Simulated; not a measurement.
# The complex V_K-H in KF (Fm-3m) at charge +1

How does the lattice of KF (Fm-3m) respond to V_K-H at charge +1, and which states lie at the filling edge? The model is a cell of 54 host atoms with 1 K taken out and 1 H put in.

Program: an electronic-structure code. Level of theory: plane-wave PAW DFT, PBEsol and r2SCAN; relaxation and single points of a defect supercell at fixed charge in a uniform background. Results are calculated unless marked as measured.

This is a report of a sequence of runs, with most program output left out.

### 1. The starting structure

The cell holds 54 atoms: 26 K, 27 F and 1 H. Its edges and angles: a = 11.262 Å, b = 11.262 Å, c = 11.262 Å, α = 60.0°, β = 60.0°, γ = 60.0°. It derives from KF (space group Fm-3m). Nearest the centre at fractional (0.667, 0.667, 0.333): H54 at 1.65 Å, F28 at 2.65 Å, F34 at 2.65 Å, F32 at 2.65 Å, F44 at 2.65 Å, F46 at 2.65 Å, F50 at 2.65 Å, K13 at 3.75 Å. The cell carries charge +1.

Known beforehand: the electronic dielectric constant, 2.02, and the static one, 6.21, from a response run on this crystal (DFPT, PBEsol) at that run's own cell.

The cell's shortest repeat is 11.3 Å.

Spin is on, and the cell's moment is fixed at 1 μB.

### 2. Relaxation, PBEsol

Random displacements of about 0.05 Å break the site symmetry at the start, so that the relaxation can reach a distorted minimum if there is one. Forces are taken at one point at (¼, ¼, ¼). The cell holds 1 electron fewer than the neutral one, with a uniform background that keeps it neutral on the whole. The electron count is odd, so at least one spin is unpaired; this run locks the moment at 1 μB.

A first try with fixed occupations did not converge (443 cycles in all, 12 min). This run has a Fermi–Dirac width of 0.01 eV.

Contents of qp1_M1.relax_smeared/input.yaml:

```yaml
crystal:
  lattice:
    - [0.0, 7.9632402, 7.9632402]
    - [7.9632402, 0.0, 7.9632402]
    - [7.9632402, 7.9632402, 0.0]
  atoms:
    - { symbol: K, position: [0.0, 0.0, 0.0] }
    - { symbol: F, position: [0.16666667, 0.16666667, 0.16666667] }
    - { symbol: K, position: [0.0, 0.0, 0.33333333] }
    - { symbol: F, position: [0.16666667, 0.16666667, 0.5] }
    - { symbol: K, position: [0.0, 0.0, 0.66666667] }
    - { symbol: F, position: [0.16666667, 0.16666667, 0.83333333] }
    - { symbol: K, position: [0.0, 0.33333333, 0.0] }
    - { symbol: F, position: [0.16666667, 0.5, 0.16666667] }
    - { symbol: K, position: [0.0, 0.33333333, 0.33333333] }
    - { symbol: F, position: [0.16666667, 0.5, 0.5] }
    - { symbol: K, position: [0.0, 0.33333333, 0.66666667] }
    - { symbol: F, position: [0.16666667, 0.5, 0.83333333] }
    - { symbol: K, position: [0.0, 0.66666667, 0.0] }
    - { symbol: F, position: [0.16666667, 0.83333333, 0.16666667] }
    - { symbol: K, position: [0.0, 0.66666667, 0.33333333] }
    - { symbol: F, position: [0.16666667, 0.83333333, 0.5] }
    - { symbol: K, position: [0.0, 0.66666667, 0.66666667] }
    - { symbol: F, position: [0.16666667, 0.83333333, 0.83333333] }
    - { symbol: K, position: [0.33333333, 0.0, 0.0] }
    - { symbol: F, position: [0.5, 0.16666667, 0.16666667] }
    - { symbol: K, position: [0.33333333, 0.0, 0.33333333] }
    - { symbol: F, position: [0.5, 0.16666667, 0.5] }
    - { symbol: K, position: [0.33333333, 0.0, 0.66666667] }
    - { symbol: F, position: [0.5, 0.16666667, 0.83333333] }
    - { symbol: K, position: [0.33333333, 0.33333333, 0.0] }
    - { symbol: F, position: [0.5, 0.5, 0.16666667] }
    - { symbol: K, position: [0.33333333, 0.33333333, 0.33333333] }
    - { symbol: F, position: [0.5, 0.5, 0.5] }
    - { symbol: K, position: [0.33333333, 0.33333333, 0.66666667] }
    - { symbol: F, position: [0.5, 0.5, 0.83333333] }
    - { symbol: K, position: [0.33333333, 0.66666667, 0.0] }
    - { symbol: F, position: [0.5, 0.83333333, 0.16666667] }
    - { symbol: K, position: [0.33333333, 0.66666667, 0.33333333] }
    - { symbol: F, position: [0.5, 0.83333333, 0.5] }
    - { symbol: K, position: [0.33333333, 0.66666667, 0.66666667] }
    - { symbol: F, position: [0.5, 0.83333333, 0.83333333] }
    - { symbol: K, position: [0.66666667, 0.0, 0.0] }
    - { symbol: F, position: [0.83333333, 0.16666667, 0.16666667] }
    - { symbol: K, position: [0.66666667, 0.0, 0.33333333] }
    - { symbol: F, position: [0.83333333, 0.16666667, 0.5] }
    - { symbol: K, position: [0.66666667, 0.0, 0.66666667] }
    - { symbol: F, position: [0.83333333, 0.16666667, 0.83333333] }
    - { symbol: K, position: [0.66666667, 0.33333333, 0.0] }
    - { symbol: F, position: [0.83333333, 0.5, 0.16666667] }
    - { symbol: K, position: [0.66666667, 0.33333333, 0.33333333] }
    - { symbol: F, position: [0.83333333, 0.5, 0.5] }
    - { symbol: K, position: [0.66666667, 0.33333333, 0.66666667] }
    - { symbol: F, position: [0.83333333, 0.5, 0.83333333] }
    - { symbol: K, position: [0.66666667, 0.66666667, 0.0] }
    - { symbol: F, position: [0.83333333, 0.83333333, 0.16666667] }
    - { symbol: F, position: [0.83333333, 0.83333333, 0.5] }
    - { symbol: K, position: [0.66666667, 0.66666667, 0.66666667] }
    - { symbol: F, position: [0.83333333, 0.83333333, 0.83333333] }
    - { symbol: H, position: [0.562789, 0.562789, 0.437211] }
  host:
    repeats: [3, 3, 3]
    atoms:
      - { symbol: K, position: [0.0, 0.0, 0.0] }
      - { symbol: F, position: [0.5, 0.5, 0.5] }
total_charge: 1
basis:
  ecutwfc: 420
  xc_grid: 2
hamiltonian:
  xc: pbesol
  pseudopotentials: { kind: paw, paw: { folder: soft_1 }, xc_functional: pbe }
kpoints:
  mp_grid: { grid: [1, 1, 1], shift: [0.25, 0.25, 0.25] }
magnetization:
  spin_polarized: true
  initial_magnetization: 1
  spin_locking: { lock_magnetization: hard }
scf:
  occupations: { method: fermi_dirac, width: 0.01 }
  max_iter: 80
output:
  forces: true
  charged_corrections:
    epsilon: 2.02
    static_epsilon: 6.21
    defect_position: [0.666667, 0.666667, 0.333333]
relax:
  f_tol: 0.02
  max_steps: 80
  random_displacement: { amplitude: 0.05, seed: 6780 }
checkpoint:
  write: "../qp1_M1.relax_smeared.run"
  compress: false
  write_wavefunctions: true
  write_every: 100000
```

Launch:

```sh
$ dft run input.yaml --threads 4 --pin off --max-ram 7536MiB --backend cpu --events-out ev --progress --plain --runs-dir out
```

The job ended after 18 min (4 threads of Arm Neoverse V1, shared host; peak memory 3 GiB).

The steps of the relaxation:

```csv
step,energy less that of the first step (eV),largest force component (eV/Å)
1,0.0000,2.5980
2,-0.6782,1.3207
3,-0.8222,0.2208
4,-0.8900,0.1656
5,-0.9227,0.1198
6,-0.9341,0.0636
7,-0.9394,0.8009
8,-0.9857,0.6946
9,-1.0932,0.4488
10,-1.2522,0.5638
11,-1.3506,0.7517
12,-1.4443,0.7461
13,-1.4796,0.1455
14,-1.4841,0.0298
15,-1.4837,0.0447
16,-1.4850,0.0104
17,-1.4851,0.0463
18,-1.4857,0.0161
```

Relaxation step 15 was tried and not accepted.

The atoms that moved most (Å, from the sites as typed, ahead of the random displacement, the mean shift of all atoms taken out):

```csv
atom,dx,dy,dz,length
H54,1.090,-0.001,0.566,1.229
F28,0.358,0.000,0.673,0.762
F34,-0.659,-0.001,-0.355,0.748
K35,0.205,0.001,-0.237,0.313
F46,-0.041,0.241,0.010,0.244
F32,-0.039,-0.240,0.012,0.243
F44,-0.229,0.001,-0.032,0.231
F50,-0.004,-0.001,0.196,0.196
```

The largest force component ends at 0.0161 eV/Å, within the tolerance of 0.02 eV/Å. The energy fell by 1.49 eV, counted from the randomly displaced start.

Neighbours of the ideal centre at the end:

```csv
atom,distance (Å)
H54,1.540
F28,2.013
F34,2.027
F50,2.852
F44,2.884
F46,2.890
F32,2.900
K13,3.625
K39,3.671
```

Neighbours of the added atoms: H54: F28 1.15, F34 1.17, K35 2.53 Å.

Among the atoms that came to bonding distance: F34–H54 1.17 Å (from 3.13).

### 3. Levels and charges at this geometry

Defect states can disperse in a cell of this size, so the energy is taken again at a 2×2×2 shifted mesh, on the relaxed structure. This run also reports how far each state near the gap is spread, and the spin density at the nuclei.

The sampling is now a 2×2×2 shifted mesh.

Contents of qp1_M1.point/input.yaml:

```yaml
crystal:
  checkpoint: "../qp1_M1.relax_smeared.run"
  host: checkpoint
total_charge: 1
basis:
  ecutwfc: 420
  xc_grid: 2
hamiltonian:
  xc: pbesol
  pseudopotentials: { kind: paw, paw: { folder: soft_1 }, xc_functional: pbe }
kpoints:
  mp_grid: { grid: [2, 2, 2], shift: [0.5, 0.5, 0.5] }
magnetization:
  spin_polarized: true
  initial_magnetization: 1
  spin_locking: { lock_magnetization: hard }
scf:
  occupations: { method: fermi_dirac, width: 0.01 }
  max_iter: 80
output:
  forces: true
  eigenvalues: true
  charged_corrections:
    epsilon: 2.02
    static_epsilon: 6.21
    defect_position: [0.666667, 0.666667, 0.333333]
  eigenstates: { localisation: true }
  populations: true
  efg: {}
checkpoint:
  read: "../qp1_M1.relax_smeared.run"
  write: "../qp1_M1.point.run"
  compress: false
  write_wavefunctions: false
  write_every: 100000
```

It took 5.4 min on 4 threads; peak memory 5.2 GiB.

Under PBEsol at a 2×2×2 shifted mesh the largest force component on this structure is 0.02 eV/Å.

States next to the filling edge at the first k-point, on the run's own zero (eigenstates.tsv). The participation number counts the atoms that a state is spread over, of 54; bands count from 0.

```csv
spin,band,energy (eV),occupation,participation,largest share on,share
down,206,1.159,0.98,22.7,F48,0.07
down,207,1.163,0.97,18.8,F8,0.07
down,208,1.175,0.92,9.1,F44,0.22
down,209,1.181,0.86,17.8,F50,0.10
down,210,1.201,0.45,22.5,F44,0.08
down,211,1.207,0.32,17.2,F46,0.12
down,212,7.529,0.00,49.9,K29,0.04
down,213,8.746,0.00,33.6,K29,0.07
down,214,9.196,0.00,35.6,K29,0.07
down,215,9.366,0.00,43.3,K23,0.05
down,216,9.527,0.00,44.0,K35,0.05
up,206,1.107,1.00,18.5,F30,0.08
up,207,1.107,1.00,18.0,F16,0.08
up,208,1.117,1.00,8.9,F38,0.20
up,209,1.122,1.00,18.3,F16,0.09
up,210,1.144,1.00,21.2,F8,0.07
up,211,1.147,1.00,19.2,F38,0.07
up,212,7.525,0.00,49.9,K29,0.04
up,213,8.741,0.00,33.8,K29,0.07
up,214,9.191,0.00,35.7,K29,0.07
up,215,9.360,0.00,43.3,K23,0.05
up,216,9.516,0.00,44.1,K35,0.05
```

Löwdin populations of the atoms near the centre, and their excess over far atoms of the same element, which can also hold differences between inequivalent host sites (the log counts sites from 0):

```csv
atom,distance from the centre (Å),electrons,excess
H54,1.54,0.565,-
F28,2.01,7.586,-0.166
F34,2.03,7.590,-0.161
F50,2.85,7.702,-0.050
F44,2.88,7.702,-0.050
F46,2.89,7.700,-0.052
F32,2.90,7.700,-0.052
K13,3.62,8.136,-0.003
```

The largest moments in the atoms' spheres: F46 0.10, F32 0.10, F50 0.10, F44 0.10, F2 0.04, F42 0.04 μB.

Contact couplings A = (2/3) μ0 ge μB gN μN ρs / (2S h), for each element's most abundant magnetic isotope:

```csv
atom,isotope,distance from the centre (Å),contact spin density (e/Å³),A (MHz)
F46,19F,2.89,0.0127,7.9
F32,19F,2.90,0.0127,7.9
F50,19F,2.85,0.0117,7.3
F44,19F,2.88,0.0116,7.2
F6,19F,7.88,0.00591,3.7
F2,19F,5.92,0.00521,3.2
F42,19F,5.92,0.00520,3.2
F48,19F,5.91,0.00481,3.0
F14,19F,5.93,0.00478,3.0
F36,19F,5.83,0.00435,2.7
```

### 4. Single point, r2SCAN

r2SCAN on the same structure is run to see how far the result rests on the functional, though not on the errors that semilocal functionals share; the sampling changes too, to one point at (¼, ¼, ¼), so differences hold both changes. This run also reports how far each state near the gap is spread, and the spin density at the nuclei.

The sampling is now one point at (¼, ¼, ¼).

Contents of qp1_M1.r2scan/input.yaml:

```yaml
crystal:
  checkpoint: "../qp1_M1.relax_smeared.run"
  host: checkpoint
total_charge: 1
basis:
  ecutwfc: 500
  xc_grid: 2
hamiltonian:
  xc: r2scan
  pseudopotentials: { kind: paw, paw: { folder: soft_1 } }
kpoints:
  mp_grid: { grid: [1, 1, 1], shift: [0.25, 0.25, 0.25] }
magnetization:
  spin_polarized: true
  initial_magnetization: 1
  spin_locking: { lock_magnetization: hard }
scf:
  occupations: { method: fermi_dirac, width: 0.01 }
  max_iter: 80
output:
  forces: true
  eigenvalues: true
  charged_corrections:
    epsilon: 2.02
    static_epsilon: 6.21
    defect_position: [0.666667, 0.666667, 0.333333]
  eigenstates: { localisation: true }
  populations: true
  efg: {}
checkpoint:
  write: "../qp1_M1.r2scan.run"
  compress: false
  write_wavefunctions: false
  write_every: 100000
```

The job ended after 2.9 min (4 threads; peak memory 4 GiB).

Under r2SCAN at one point at (¼, ¼, ¼) the largest force component on this structure is 0.16 eV/Å, so it isn't at rest in these settings.

The largest moments in the atoms' spheres: F46 0.11, F32 0.11, F50 0.11, F44 0.11, F2 0.04, F42 0.04 μB.

Contact couplings A = (2/3) μ0 ge μB gN μN ρs / (2S h), for each element's most abundant magnetic isotope:

```csv
atom,isotope,distance from the centre (Å),contact spin density (e/Å³),A (MHz)
F46,19F,2.89,0.0773,48.2
F32,19F,2.90,0.0772,48.1
F50,19F,2.85,0.0751,46.8
F44,19F,2.88,0.0746,46.5
F2,19F,5.92,0.0274,17.1
```

From the caveats of place-levels on the PBEsol run of this state at a 2×2×2 shifted mesh, each cut to its opening words:

- charge +1 (1 μB): it parts from the run at its places by a charge that spreads by about 3.4 Å along one vector (1.6 Å or more is wide), by its potential at epsilon 2.02, taken [...]
- charge +1 (1 μB): a band-filling correction moves a carrier to the host's band edge, which changes its energy by -0.135 eV
- charge +1 (1 μB): its alignment with the host at atomic sites is doubtful: the cell is too small to show whether the defect's potential has decayed: take a larger one

### 5. Outcome

- charge: +1
- total moment: 1.00 μB, locked in the input
- energy gained in the first finished relaxation of this state as set up: 1.49 eV, from the start as set up
- largest displacement from the places given at the start (PBEsol): 1.23 Å
- atoms nearest to the centre (PBEsol): H 1.54, F 2.01, F 2.03, F 2.85, F 2.88, F 2.89, F 2.90 Å
- states at the filling edge (PBEsol, 2×2×2 shifted mesh): filled in part
- largest moment in an atom's sphere (PBEsol, 2×2×2 shifted mesh): 0.10 μB on F46; 3 others come within a tenth of that
- states at the filling edge (r2SCAN, one point at (¼, ¼, ¼)): filled in part
- largest moment in an atom's sphere (r2SCAN, one point at (¼, ¼, ¼)): 0.11 μB on F46; 3 others come within a tenth of that

**Reading.** At charge +1 the cell relaxes by 1.49 eV from its start (a figure that depends in part on that start) in its first finished relaxation; after the last one (PBEsol) atoms stand up to 1.23 Å from the places given at the start. place-levels (PBEsol) holds charge +1 at 1 μB, and puts (+1/0) at 0.00 eV (with band filling) above the valence top, with a gap of 6.15 eV. The energy fell by 1.486 eV from the randomly displaced start; against the sites as typed, H54 ends farthest off, by 1.23 Å, once the mean shift is taken out. Against a neutral run at the same places, place-levels reads the difference in charge as wide (3.43 Å where it is widest against the cell, wide from 1.59 Å); the carrier so read can be that of either run. Under PBEsol at a 2×2×2 shifted mesh, some levels at the filling edge are filled in part, under a smearing of 0.01 eV. Under PBEsol at a 2×2×2 shifted mesh, the place-levels run that reads this state adds a band-filling term of -0.13 eV, which it does where it finds carriers beyond a band edge of the host. Under PBEsol the spin or a carrier reads as spread out; as far as it is, those hyperfine couplings shrink as the cell grows and aren't those of a centre alone. Under r2SCAN at one point at (¼, ¼, ¼), some levels at the filling edge are filled in part, under a smearing of 0.01 eV. Under r2SCAN at one point at (¼, ¼, ¼), the place-levels run that reads this state adds a band-filling term of -0.10 eV, which it does where it finds carriers beyond a band edge of the host. Keep in mind (PBEsol results): PBEsol makes the gap too small and tends to spread out bound carriers.

[Logs are printed without paths, hosts, clocks, repeated set-up lines and the standing remarks that a program may print on its own settings, such as how far it seeks lower states.]

[Hosts, paths, dates, database ids (printed as entryN), source tags and the programs' standing remarks are cut or masked in the printed files.]

[A defect's name tells the site on which it was built; relaxed atoms can leave that site.]

[For some hosts the program warned that the k-mesh of the response run may be too coarse for force constants and the static dielectric constant; such warnings are not shown here.]
